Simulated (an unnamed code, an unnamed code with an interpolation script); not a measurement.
## From a coarse GW mesh to bands everywhere: Zr3N4 (I-43d)

G0W0 gives levels on a mesh alone; what do the bands of Zr3N4 (I-43d) look like between the points?

Calculated with the unnamed code; LDA, Wannier functions and G0W0, plane waves, PAW.

This is a report of a sequence of runs, with most program output left out.

## (1) Starting point

Symmetry: I-43d, No. 220, cubic system. The conventional cell has a = 6.740 Å, b = 6.740 Å, c = 6.740 Å, α = 90.00°, β = 90.00°, γ = 90.00°. Zr has 8 N at 2.19 to 2.49 Å nearest. Nearest to N lie 6 Zr at 2.19 to 2.49 Å. Farther neighbours and most contacts between anions are not listed.

As a file:

```cif
data_structure
_symmetry_space_group_name_H-M 'P 1'
_symmetry_Int_Tables_number 1
_cell_length_a 5.8370
_cell_length_b 5.8370
_cell_length_c 5.8370
_cell_angle_alpha 109.471
_cell_angle_beta 109.471
_cell_angle_gamma 109.471
_cell_volume 153.09
loop_
_atom_site_label
_atom_site_type_symbol
_atom_site_fract_x
_atom_site_fract_y
_atom_site_fract_z
_atom_site_occupancy
Zr1 Zr 0.25000 0.62500 0.37500 1
Zr2 Zr 0.37500 0.25000 0.62500 1
Zr3 Zr 0.75000 0.87500 0.12500 1
Zr4 Zr 0.12500 0.75000 0.87500 1
Zr5 Zr 0.62500 0.37500 0.25000 1
Zr6 Zr 0.87500 0.12500 0.75000 1
N7 N 0.12600 0.12600 0.12600 1
N8 N 0.87400 0.50000 0.00000 1
N9 N 0.50000 0.00000 0.37400 1
N10 N 0.00000 0.87400 0.50000 1
N11 N 0.37400 0.50000 0.00000 1
N12 N 0.62600 0.62600 0.62600 1
N13 N 0.00000 0.37400 0.50000 1
N14 N 0.50000 0.00000 0.87400 1
```

The cell and positions come from the Crystallography Open Database and are kept as given unless a step says otherwise.

## (2) LDA bands

Levels along a band path, at the cheap level, show where the edges lie and whether the meshes to come will hold them.

This step: DFT, LDA, plane waves, PAW; PAW set soft_1.

The input, input.yaml:

```yaml
crystal:
  lattice:
    - [-3.37, 3.37, 3.37]
    - [3.37, -3.37, 3.37]
    - [3.37, 3.37, -3.37]
  atoms:
    - { symbol: Zr, position: [0.25, 0.625, 0.375] }
    - { symbol: Zr, position: [0.375, 0.25, 0.625] }
    - { symbol: Zr, position: [0.75, 0.875, 0.125] }
    - { symbol: Zr, position: [0.125, 0.75, 0.875] }
    - { symbol: Zr, position: [0.625, 0.375, 0.25] }
    - { symbol: Zr, position: [0.875, 0.125, 0.75] }
    - { symbol: "N", position: [0.126, 0.126, 0.126] }
    - { symbol: "N", position: [0.874, 0.5, 0.0] }
    - { symbol: "N", position: [0.5, 0.0, 0.374] }
    - { symbol: "N", position: [0.0, 0.874, 0.5] }
    - { symbol: "N", position: [0.374, 0.5, 0.0] }
    - { symbol: "N", position: [0.626, 0.626, 0.626] }
    - { symbol: "N", position: [0.0, 0.374, 0.5] }
    - { symbol: "N", position: [0.5, 0.0, 0.874] }
kpoints:
  mp_grid: { grid: [4, 4, 4] }
  band_path:
    path:
      - [[0.0, 0.0, 0.0], [0.5, -0.5, 0.5], [0.0, 0.0, 0.5], [0.0, 0.0, 0.0], [0.25, 0.25, 0.25], [0.5, -0.5, 0.5]]
      - [[0.25, 0.25, 0.25], [0.0, 0.0, 0.5]]
    npoints: 10
hamiltonian:
  xc: lda
  pseudopotentials: { kind: paw, paw: { folder: soft_1 }, xc_functional: pbe }
scf:
  occupations: { method: fermi_dirac, width: 0.02 }
  n_extra_bands: 81
output:
  eigenvalues: true
  forces: true
  stress: true
  fatbands: true
  write_density: true
  write_potential: true
  elf: true
  volumetric_format: npy
```

Launch:

```console
dft run input.yaml --threads 3 --pin off --max-ram 92160MiB --backend cuda --events-out ev --progress --plain --runs-dir out --devices 1 --max-vram 13GiB
```

Elapsed: 9 s, on 1 × NVIDIA H100 80GB HBM3 (shared by 6 runs) with 3 threads of AMD EPYC 7R13 (Zen 3), shared host; peak memory 1 GiB; 17 s of CPU time.

Numbers from this step:

```
pressure             : -5.333 GPa
filled bands         : 56
gap                  : 0.6213 eV
valence top at       : Γ
conduction bottom at : Γ
least direct gap     : 0.6213 eV
```

The gap is direct, at Γ. The pressure of -5 GPa says that this functional would shrink the cell; it is kept.

Electrostatic potential energy in the ac plane of the conventional cell at fractional y = 0.063, with atoms of N within 0.2 Å of it. With pseudopotentials it is smooth inside the atoms' cores, unlike the true potential.

Values in eV, 10 rows by 16 columns, each cell a mean:
```
 10   7  12  15  17   7 -29 -35  -8  11  -5 -26 -30 -16   8  15
  0 -17 -21  -8  10  15   4   1  13  17  14   9   8  12  15  13
-13 -35 -37 -25   4  15  17  17  16  17  18  18  17  16  17  11
  6  -7 -10   0  13  16  15  13  13  14  16  17  15  15  17  15
 15  15  15  17  18  18  15  13  14  15  15  13  13  15  16  17
 12  13  17  18  16  14  13  14  16  17  16  14  14  14  15  14
 13  15  16  13   0 -17 -21  -8  10  16  16  15  17  17  16  14
 17  17  17  11 -13 -35 -37 -25   4  15  17  16  17  18  18  17
 -6 -12   7  15   6  -7 -10   1  12  14  10   2   0   7  15  13
-26 -32  -5  17  17  14   3   0  11  11 -11 -32 -35 -22   6   6
```
Columns run along a (6.7 Å; values clipped at the 3rd and 97th percentile), rows up along c (6.7 Å), edges of the conventional cell, whose origin can differ from the input's. Atoms in or near the plane, at fractional coordinates: N at (0.06, 0.06), N at (0.44, 0.94).

ELF in the ac plane of the conventional cell at fractional y = 0.063, with atoms of N within 0.2 Å of it. It is the smooth field of the valence electrons, not physical close to the nuclei.

Ten even steps from '0' (0.08) to '9' (0.78), each cell a mean:
```
9985139727935999526
4431049837942686202
1465228999940121000
4899513677520012220
6989710111001356641
4998510110001578851
1465203543101478851
1110015775310245531
4531015886410001112
6874103675310000013
6786100122123321014
4664102320146763112
2232048872158885100
0000169995147764100
3431179895134432002
9995148873011100037
9799302432101353149
6279402577414898449
8688327999726989638
```
Columns run along a (6.7 Å), rows up along c (6.7 Å), edges of the conventional cell, whose origin can differ from the input's. Atoms in or near the plane, at fractional coordinates: N at (0.06, 0.06), N at (0.44, 0.94).

## (3) Wannier functions (N:2p Zr:4d) on 8×8×8

Localised functions give a small Hamiltonian that interpolates between mesh points at no cost.

This step: maximally localised Wannier functions, LDA, plane waves, PAW; PAW set soft_1.

input.yaml, the sections that differ from step 2:

```yaml
kpoints:
  mp_grid: { grid: [4, 4, 4] }
scf:
  occupations: { method: fixed }
  n_extra_bands: 81
output:
  wannier:
    kmesh: [8, 8, 8]
    projections: [{ species: "N", l: p, shell: 2 }, { species: Zr, l: d, shell: 4 }]
    minimise: true
    write_hr: true
    seedname: w
    conv_tol: 1.0e-06
    max_iter: 20000
    stability_check: false
    disentanglement:
      window: [9.56, 25.58]
      frozen_window: [9.56, 19.51]
      conv_tol: 1.0e-08
# crystal, hamiltonian: as in step 2
```

Elapsed: 67 s, on 1 × NVIDIA H100 80GB HBM3 (shared by 6 runs) with 3 threads; peak memory 3.3 GiB; 90 s of CPU time.

w.win, one line in 2:

```text
! dft wannier90 interface
! states of the run's bands (counted from 1): 1-87
num_wann  = 54
conv_tol = 1e-6
dis_win_min = 9.56
dis_froz_min = 9.56
dis_num_iter = 10000
guiding_centres = true

Ang
                     3.37                    -3.37                     3.37
end unit_cell_cart
begin atoms_frac
Zr                     0.375                     0.25                    0.625
Zr                     0.125                     0.75                    0.875
Zr                     0.875                    0.125                     0.75
N                      0.874                      0.5                      0.0
N                        0.0                    0.874                      0.5
N                      0.626                    0.626                    0.626
N                        0.5                      0.0                    0.874
```

Numbers from this step:

```
gauge-invariant spread     : 75.37 Å²
diagonal spread            : 0.006015 Å²
off-diagonal spread        : 3.417 Å²
total spread               : 78.79 Å²
least projectability       : 0.2842
localisation steps         : 47
disentanglement steps      : 93
r.m.s. interpolation error : 4.10e-5 eV
r.m.s. error near the gap  : 4.32e-5 eV
```

Near the gap the model misses directly solved bands by 0.0 meV r.m.s. and by 0 meV at most in the window tested. This tests the starting bands, not the corrections carried with them.

Wannier functions, by row, the first 40 of 54 rows:

```tsv
function	x (Å)	y (Å)	z (Å)	spread (Å²)	nearest atom	distance (Å)
1	0.416	0.432	0.422	1.148	N7	0.012
2	0.422	0.416	0.432	1.148	N7	0.012
3	0.432	0.422	0.416	1.148	N7	0.012
4	-1.253	1.269	4.633	1.148	N8	0.012
5	-1.263	1.253	4.639	1.148	N8	0.012
6	-1.269	1.263	4.623	1.148	N8	0.012
7	-0.416	2.938	0.422	1.148	N9	0.012
8	-0.422	2.954	0.432	1.148	N9	0.012
9	-0.432	2.948	0.416	1.148	N9	0.012
10	4.623	-1.269	1.263	1.148	N10	0.012
11	4.633	-1.253	1.269	1.148	N10	0.012
12	4.639	-1.263	1.253	1.148	N10	0.012
13	0.416	-0.432	2.948	1.148	N11	0.012
14	0.422	-0.416	2.938	1.148	N11	0.012
15	0.432	-0.422	2.954	1.148	N11	0.012
16	2.117	2.101	2.107	1.148	N12	0.012
17	2.107	2.117	2.101	1.148	N12	0.012
18	2.101	2.107	2.117	1.148	N12	0.012
19	2.954	0.432	-0.422	1.148	N13	0.012
20	2.948	0.416	-0.432	1.148	N13	0.012
21	2.938	0.422	-0.416	1.148	N13	0.012
22	1.253	4.639	-1.263	1.148	N14	0.012
23	1.263	4.623	-1.269	1.148	N14	0.012
24	1.269	4.633	-1.253	1.148	N14	0.012
25	2.538	0	1.685	1.907	Zr1	0.01
26	2.535	0	1.685	1.622	Zr1	0.007
27	2.528	0	1.685	1.627	Zr1	0
28	2.517	0	1.685	1.761	Zr1	0.01
29	2.52	0	1.685	1.622	Zr1	0.007
30	1.685	2.517	0	1.907	Zr2	0.01
31	1.685	2.527	0	1.627	Zr2	0
32	1.685	2.52	0	1.622	Zr2	0.007
33	1.685	2.538	0	1.761	Zr2	0.01
34	1.685	2.535	0	1.622	Zr2	0.007
35	0.832	0	5.055	1.907	Zr3	0.01
36	0.835	0	5.055	1.622	Zr3	0.007
37	0.842	0	5.055	1.627	Zr3	0
38	0.853	0	5.055	1.761	Zr3	0.01
39	0.85	0	5.055	1.622	Zr3	0.007
40	5.055	0.853	0	1.907	Zr4	0.01
```

Frozen up to 3.62 eV; above it the model need not follow the bands. Electronic bands along the path, in eV, zero at the valence-band top:

```tsv
point	band 53	band 54	band 55	band 56	band 57	band 58	band 59	band 60
Γ	-1.25	0.00	0.00	0.00	0.62	0.62	1.44	1.44
halfway	-1.19	-1.19	-0.50	-0.50	1.77	2.25	2.26	2.26
H	-0.56	-0.56	-0.56	-0.56	3.37	3.37	3.37	3.37
halfway	-1.04	-1.04	-0.77	-0.77	2.47	2.47	2.78	2.78
N	-1.54	-1.54	-0.91	-0.91	2.22	2.22	2.29	2.29
halfway	-1.29	-0.89	-0.53	-0.30	1.35	1.46	1.98	1.99
Γ	-1.25	0.00	0.00	0.00	0.62	0.62	1.44	1.44
halfway	-1.53	-1.22	-0.53	-0.53	1.62	1.62	2.14	2.14
P	-1.72	-1.72	-1.36	-1.36	2.29	2.29	2.83	2.83
halfway	-1.35	-1.35	-0.88	-0.88	2.36	2.46	2.46	2.64
H	-0.56	-0.56	-0.56	-0.56	3.37	3.37	3.37	3.37
jump to P	-1.72	-1.72	-1.36	-1.36	2.29	2.29	2.83	2.83
halfway	-1.57	-1.57	-1.05	-1.05	2.17	2.17	2.42	2.42
N	-1.54	-1.54	-0.91	-0.91	2.22	2.22	2.29	2.29
```

The same for Kohn-Sham, solved directly:

```tsv
point	band 53	band 54	band 55	band 56	band 57	band 58	band 59	band 60
Γ	-1.25	0.00	0.00	0.00	0.62	0.62	1.44	1.44
H	-0.56	-0.56	-0.56	-0.56	3.37	3.37	3.37	3.37
N	-1.54	-1.54	-0.91	-0.91	2.22	2.22	2.29	2.29
Γ	-1.25	0.00	0.00	0.00	0.62	0.62	1.44	1.44
P	-1.72	-1.72	-1.36	-1.36	2.29	2.29	2.83	2.83
H	-0.56	-0.56	-0.56	-0.56	3.37	3.37	3.37	3.37
P	-1.72	-1.72	-1.36	-1.36	2.29	2.29	2.83	2.83
N	-1.54	-1.54	-0.91	-0.91	2.22	2.22	2.29	2.29
```

## (4) G0W0 at every point of the mesh: 4×4×4 mesh, 638 empty bands, screening to 150 eV, PAW set soft_1 files

G0W0 replaces the xc potential by the self-energy, built once from these orbitals. Only a window of levels is corrected, while the sums run over the empty bands that the input names.

This step: G0W0 on LDA, plane waves, PAW; PAW set soft_1.

input.yaml, as its differences from that of step 3:

```diff
@@ -27,16 +27,6 @@
   occupations: { method: fixed }
-  n_extra_bands: 81
-output:
-  wannier:
-    kmesh: [8, 8, 8]
-    projections: [{ species: "N", l: p, shell: 2 }, { species: Zr, l: d, shell: 4 }]
-    minimise: true
-    write_hr: true
-    seedname: w
-    conv_tol: 1.0e-06
-    max_iter: 20000
-    stability_check: false
-    disentanglement:
-      window: [9.56, 25.58]
-      frozen_window: [9.56, 19.51]
-      conv_tol: 1.0e-08
+gw:
+  n_empty_bands: 638
+  ecut_chi: 150.0
+  qp_bands: [v24, c8]
+  screening: { model: contour_deformation }
```

Run time: 2.1 min. Hardware: 1 × NVIDIA H100 80GB HBM3 (shared by 6 runs) with 3 threads; peak memory 2 GiB.

This step gave:

```yaml
bands_summed: 694
rpa_eps_infinity_on_this_mesh_eigenvalues: 12.15, 12.15, 12.15
plane_waves_in_the_screening_matrix: 627
q_points_in_the_mesh: 64
g0w0_gap_on_the_mesh: 1.276 eV
k_of_the_valence_top: 0, 0, 0
k_of_the_conduction_bottom: 0, 0, 0
starting_gap_on_the_mesh: 0.6213 eV
z_at_the_valence_top: 0.7552
z_at_the_conduction_bottom: 0.7964
least_direct_g0w0_gap_on_the_computed_points: 1.276 eV
```

The gap on the mesh goes from 0.62 eV to 1.28 eV, a correction of +0.65 eV. Between the two edge states, bare exchange in place of the xc potential would open the gap by 7.59 eV, and correlation takes back 6.94 eV.

## (5) Interpolating the corrections

A script adds the corrections, carried to the Wannier functions and back, to the LDA levels, along the path and on a 13×13×13 mesh.

```
G0W0 gap over the zone     : 1.276 eV
valence top at             : Γ
conduction bottom at       : Γ
starting gap over the zone : 0.621 eV
least direct G0W0 gap      : 1.276 eV
G0W0 gap on the mesh       : 1.276 eV
valence width, start       : 6.179 eV
valence width, G0W0        : 6.276 eV
gap by a rigid shift       : 1.276 eV
```

Levels solved directly plus the interpolated quasiparticle correction. Limits: finite bands, cutoff and mesh; no spin-orbit coupling. Quasiparticle bands along the path, in eV, zero at the valence-band top of each set:

```tsv
point	band 53	band 54	band 55	band 56	band 57	band 58	band 59	band 60
Γ	-1.33	0.00	0.00	0.00	1.28	1.28	2.14	2.14
halfway	-1.25	-1.25	-0.52	-0.52	2.41	2.97	2.97	2.99
H	-0.60	-0.60	-0.60	-0.60	4.09	4.09	4.09	4.09
halfway	-1.10	-1.10	-0.82	-0.82	3.17	3.17	3.49	3.49
N	-1.60	-1.60	-0.94	-0.94	2.94	2.94	2.97	2.97
halfway	-1.36	-0.96	-0.55	-0.31	2.01	2.14	2.68	2.71
Γ	-1.33	0.00	0.00	0.00	1.28	1.28	2.14	2.14
halfway	-1.60	-1.29	-0.55	-0.55	2.30	2.30	2.86	2.86
P	-1.79	-1.79	-1.42	-1.42	3.05	3.05	3.55	3.55
halfway	-1.42	-1.42	-0.92	-0.92	3.07	3.17	3.17	3.36
H	-0.60	-0.60	-0.60	-0.60	4.09	4.09	4.09	4.09
jump to P	-1.79	-1.79	-1.42	-1.42	3.05	3.05	3.55	3.55
halfway	-1.63	-1.63	-1.09	-1.09	2.88	2.88	3.14	3.14
N	-1.60	-1.60	-0.94	-0.94	2.94	2.94	2.97	2.97
```

The same for LDA:

(Unchanged from step 3.)

Minima of the lowest conduction band, from levels solved directly at the displaced points, plus the interpolated correction; masses are left empty at degenerate points, on flat bands and where the interpolated correction rules the curvature; G0W0 masses are rough. Conduction valleys, by row:

```tsv
point	k (reciprocal lattice)	valleys in the zone	G0W0 level above the valence top (eV)	LDA level above the valence top (eV)	G0W0 principal masses (m_e)	LDA principal masses (m_e)
Γ	0.000 0.000 0.000	1	1.276	0.621	-	-
```

Second differences of levels solved directly at the displaced points, plus the interpolated correction, at the quasiparticle band edges; no spin-orbit coupling; left empty where the band is flat or the interpolated correction rules the curvature. Effective masses, by row:

```tsv
carrier	point	Cartesian direction	band	LDA mass (m_e)	G0W0 mass (m_e)
hole	Γ	100	56	1.616	1.793
hole	Γ	100	55	1.616	1.792
hole	Γ	100	54	0.277	0.255
hole	Γ	010	56	1.616	1.793
hole	Γ	010	55	1.616	1.792
hole	Γ	010	54	0.277	0.255
hole	Γ	001	56	1.616	1.793
hole	Γ	001	55	1.616	1.793
hole	Γ	001	54	0.277	0.255
hole	Γ	110	56	1.616	1.793
hole	Γ	110	55	0.777	0.789
hole	Γ	110	54	0.34	0.311
hole	Γ	111	56	0.94	0.97
hole	Γ	111	55	0.94	0.969
hole	Γ	111	54	0.368	0.335
electron	Γ	100	57	0.406	0.448
electron	Γ	100	58	0.33	0.315
electron	Γ	010	57	0.406	0.448
electron	Γ	010	58	0.33	0.315
electron	Γ	001	57	0.406	0.448
electron	Γ	001	58	0.33	0.316
electron	Γ	110	57	0.384	0.405
electron	Γ	110	58	0.346	0.341
electron	Γ	111	57	0.364	0.37
electron	Γ	111	58	0.364	0.37
```

The density of states has structure finer than the step of the table below, so its rows give means over 0.5 eV, whole bins alone (the curve runs from -7 to 4.2 eV). Peaks (eV: height): G0W0 -5.10: 10.3, -4.10: 13.6, -2.80: 14.6, 3.00: 10.8, 4.00: 8.15; LDA -5.00: 10.4, -3.90: 13.9, -2.60: 14.5, 2.30: 11.1, 3.20: 8.60.

Wannier model on a dense mesh, Gaussian width 0.15 eV. Limits: finite bands, cutoff and mesh; no spin-orbit coupling. Table of density of states by energy, zero at the valence-band top of each set; means over each step; values in states/eV/cell:

```tsv
energy (eV)	G0W0	LDA
-6.5	0.192	0.0559
-6.0	2.48	1.84
-5.5	6.90	5.56
-5.0	9.13	9.47
-4.5	10.7	9.68
-4.0	11.8	12.3
-3.5	5.57	7.03
-3.0	9.95	7.85
-2.5	11.9	12.9
-2.0	10.0	10.5
-1.5	7.16	7.79
-1.0	6.35	6.56
-0.5	3.37	3.86
0.0	0.509	0.537
0.5	9.4e-4	0.0479
1.0	0.00983	0.461
1.5	0.289	1.66
2.0	1.00	6.31
2.5	3.59	7.88
3.0	8.98	7.25
3.5	5.57	7.01
```

Corrections by starting level (eV, on the run's own energy scale, so only their differences matter):

```tsv
start	correction
-6.04	−0.07
-5.23	−0.08
-4.79	−0.02
-4.30	−0.09
-3.98	−0.10
-3.59	−0.08
-2.81	−0.06
-2.54	−0.13
-2.18	−0.06
-1.72	−0.04
-1.25	−0.06
-0.56	−0.01
-0.30	+0.02
0.62	+0.68
1.94	+0.73
2.83	+0.75
3.36	+0.77
3.71	+0.85
```

## (6) LDA+SOC bands, for comparison

Spin-orbit coupling can split or shift the edges; a non-collinear run measures by how much.

This step: DFT, LDA with spin-orbit coupling, plane waves, PAW; PAW set soft_1.

input.yaml, as its differences from that of step 4:

```diff
@@ -22,11 +22,19 @@
   mp_grid: { grid: [4, 4, 4] }
+  band_path:
+    path:
+      - [[0.0, 0.0, 0.0], [0.5, -0.5, 0.5], [0.0, 0.0, 0.5], [0.0, 0.0, 0.0], [0.25, 0.25, 0.25], [0.5, -0.5, 0.5]]
+      - [[0.25, 0.25, 0.25], [0.0, 0.0, 0.5]]
+    npoints: 10
 hamiltonian:
   xc: lda
-  pseudopotentials: { kind: paw, paw: { folder: soft_1 }, xc_functional: pbe }
+  pseudopotentials: { kind: paw_fr, paw: { folder: soft_1 }, xc_functional: pbe }
 scf:
-  occupations: { method: fixed }
-gw:
-  n_empty_bands: 638
-  ecut_chi: 150.0
-  qp_bands: [v24, c8]
-  screening: { model: contour_deformation }
+  occupations: { method: fermi_dirac, width: 0.02 }
+  n_extra_bands: 16
+magnetization:
+  noncollinear: true
+  spin_orbit: true
+output:
+  eigenvalues: true
+  forces: true
+  stress: true
```

Run time: 18 s. Hardware: 1 × NVIDIA H100 80GB HBM3 (shared by 6 runs) with 3 threads; peak memory 1.7 GiB.

Numbers from this step:

| Property | Result |
| --- | --- |
| pressure | -5.345 GPa |
| filled bands | 112 |
| gap | 0.5949 eV |
| valence top at | Γ |
| conduction bottom at | Γ |
| least direct gap | 0.5949 eV |

The gap stands −0.03 eV against LDA.

## (7) Results

| Quantity | Value |
| --- | --- |
| LDA gap | 0.62 eV |
| G0W0 gap over the zone | 1.28 eV, direct |
| least direct G0W0 gap, in the model | 1.28 eV |
| with the spin-orbit change | 1.25 eV |
| GW settings | 4×4×4 mesh, 638 empty bands, screening to 150 eV, PAW set soft_1 files |
| known limits | not at the basis limit; no spin-orbit coupling; coarse k mesh |

In words: The Wannier model follows the LDA bands to under 1 meV r.m.s. near the gap. The G0W0 gap over the zone is 1.28 eV, direct, from Γ to Γ; on the mesh alone it is 1.28 eV, nearly the same. The valence width in the model goes from 6.18 eV to 6.28 eV. At the band edge the lightest electron mass is 0.33 m_e at the start and 0.32 m_e in G0W0; the G0W0 masses rest on corrections from the 4×4×4 mesh alone and are rough. LDA+SOC gives a gap of 0.59 eV on the same path, a spin-orbit change of −0.03 eV that would bring the G0W0 gap to 1.25 eV. Bands and cutoff are finite, so the gap is not at the basis limit. The miss can reach some tenths of an eV and take either sign; the mesh is an error of its own. Above the frozen window of the model the interpolated levels need not meet the computed ones, even at points of the mesh. The 4×4×4 mesh is coarse for this cell (its supercell is 23 Å along the shortest edge). The RPA ε∞ on it, from the LDA start, is 12.15; such meshes misread the long-range screening, most where the gap is narrow.

[Paths, hosts, dates, memory and timing lines, banners, echoed tables and standing remarks are left out of the program output.]

[Logs are printed without paths, hosts, clocks, repeated set-up lines and the standing remarks that a program may print on its own settings, such as how far it seeks lower states.]

[Runs of the session that timed out or met a known fault of the program may be left out.]

[Hosts, paths, dates, database ids (printed as entryN), source tags and the programs' standing remarks are cut or masked in the printed files.]
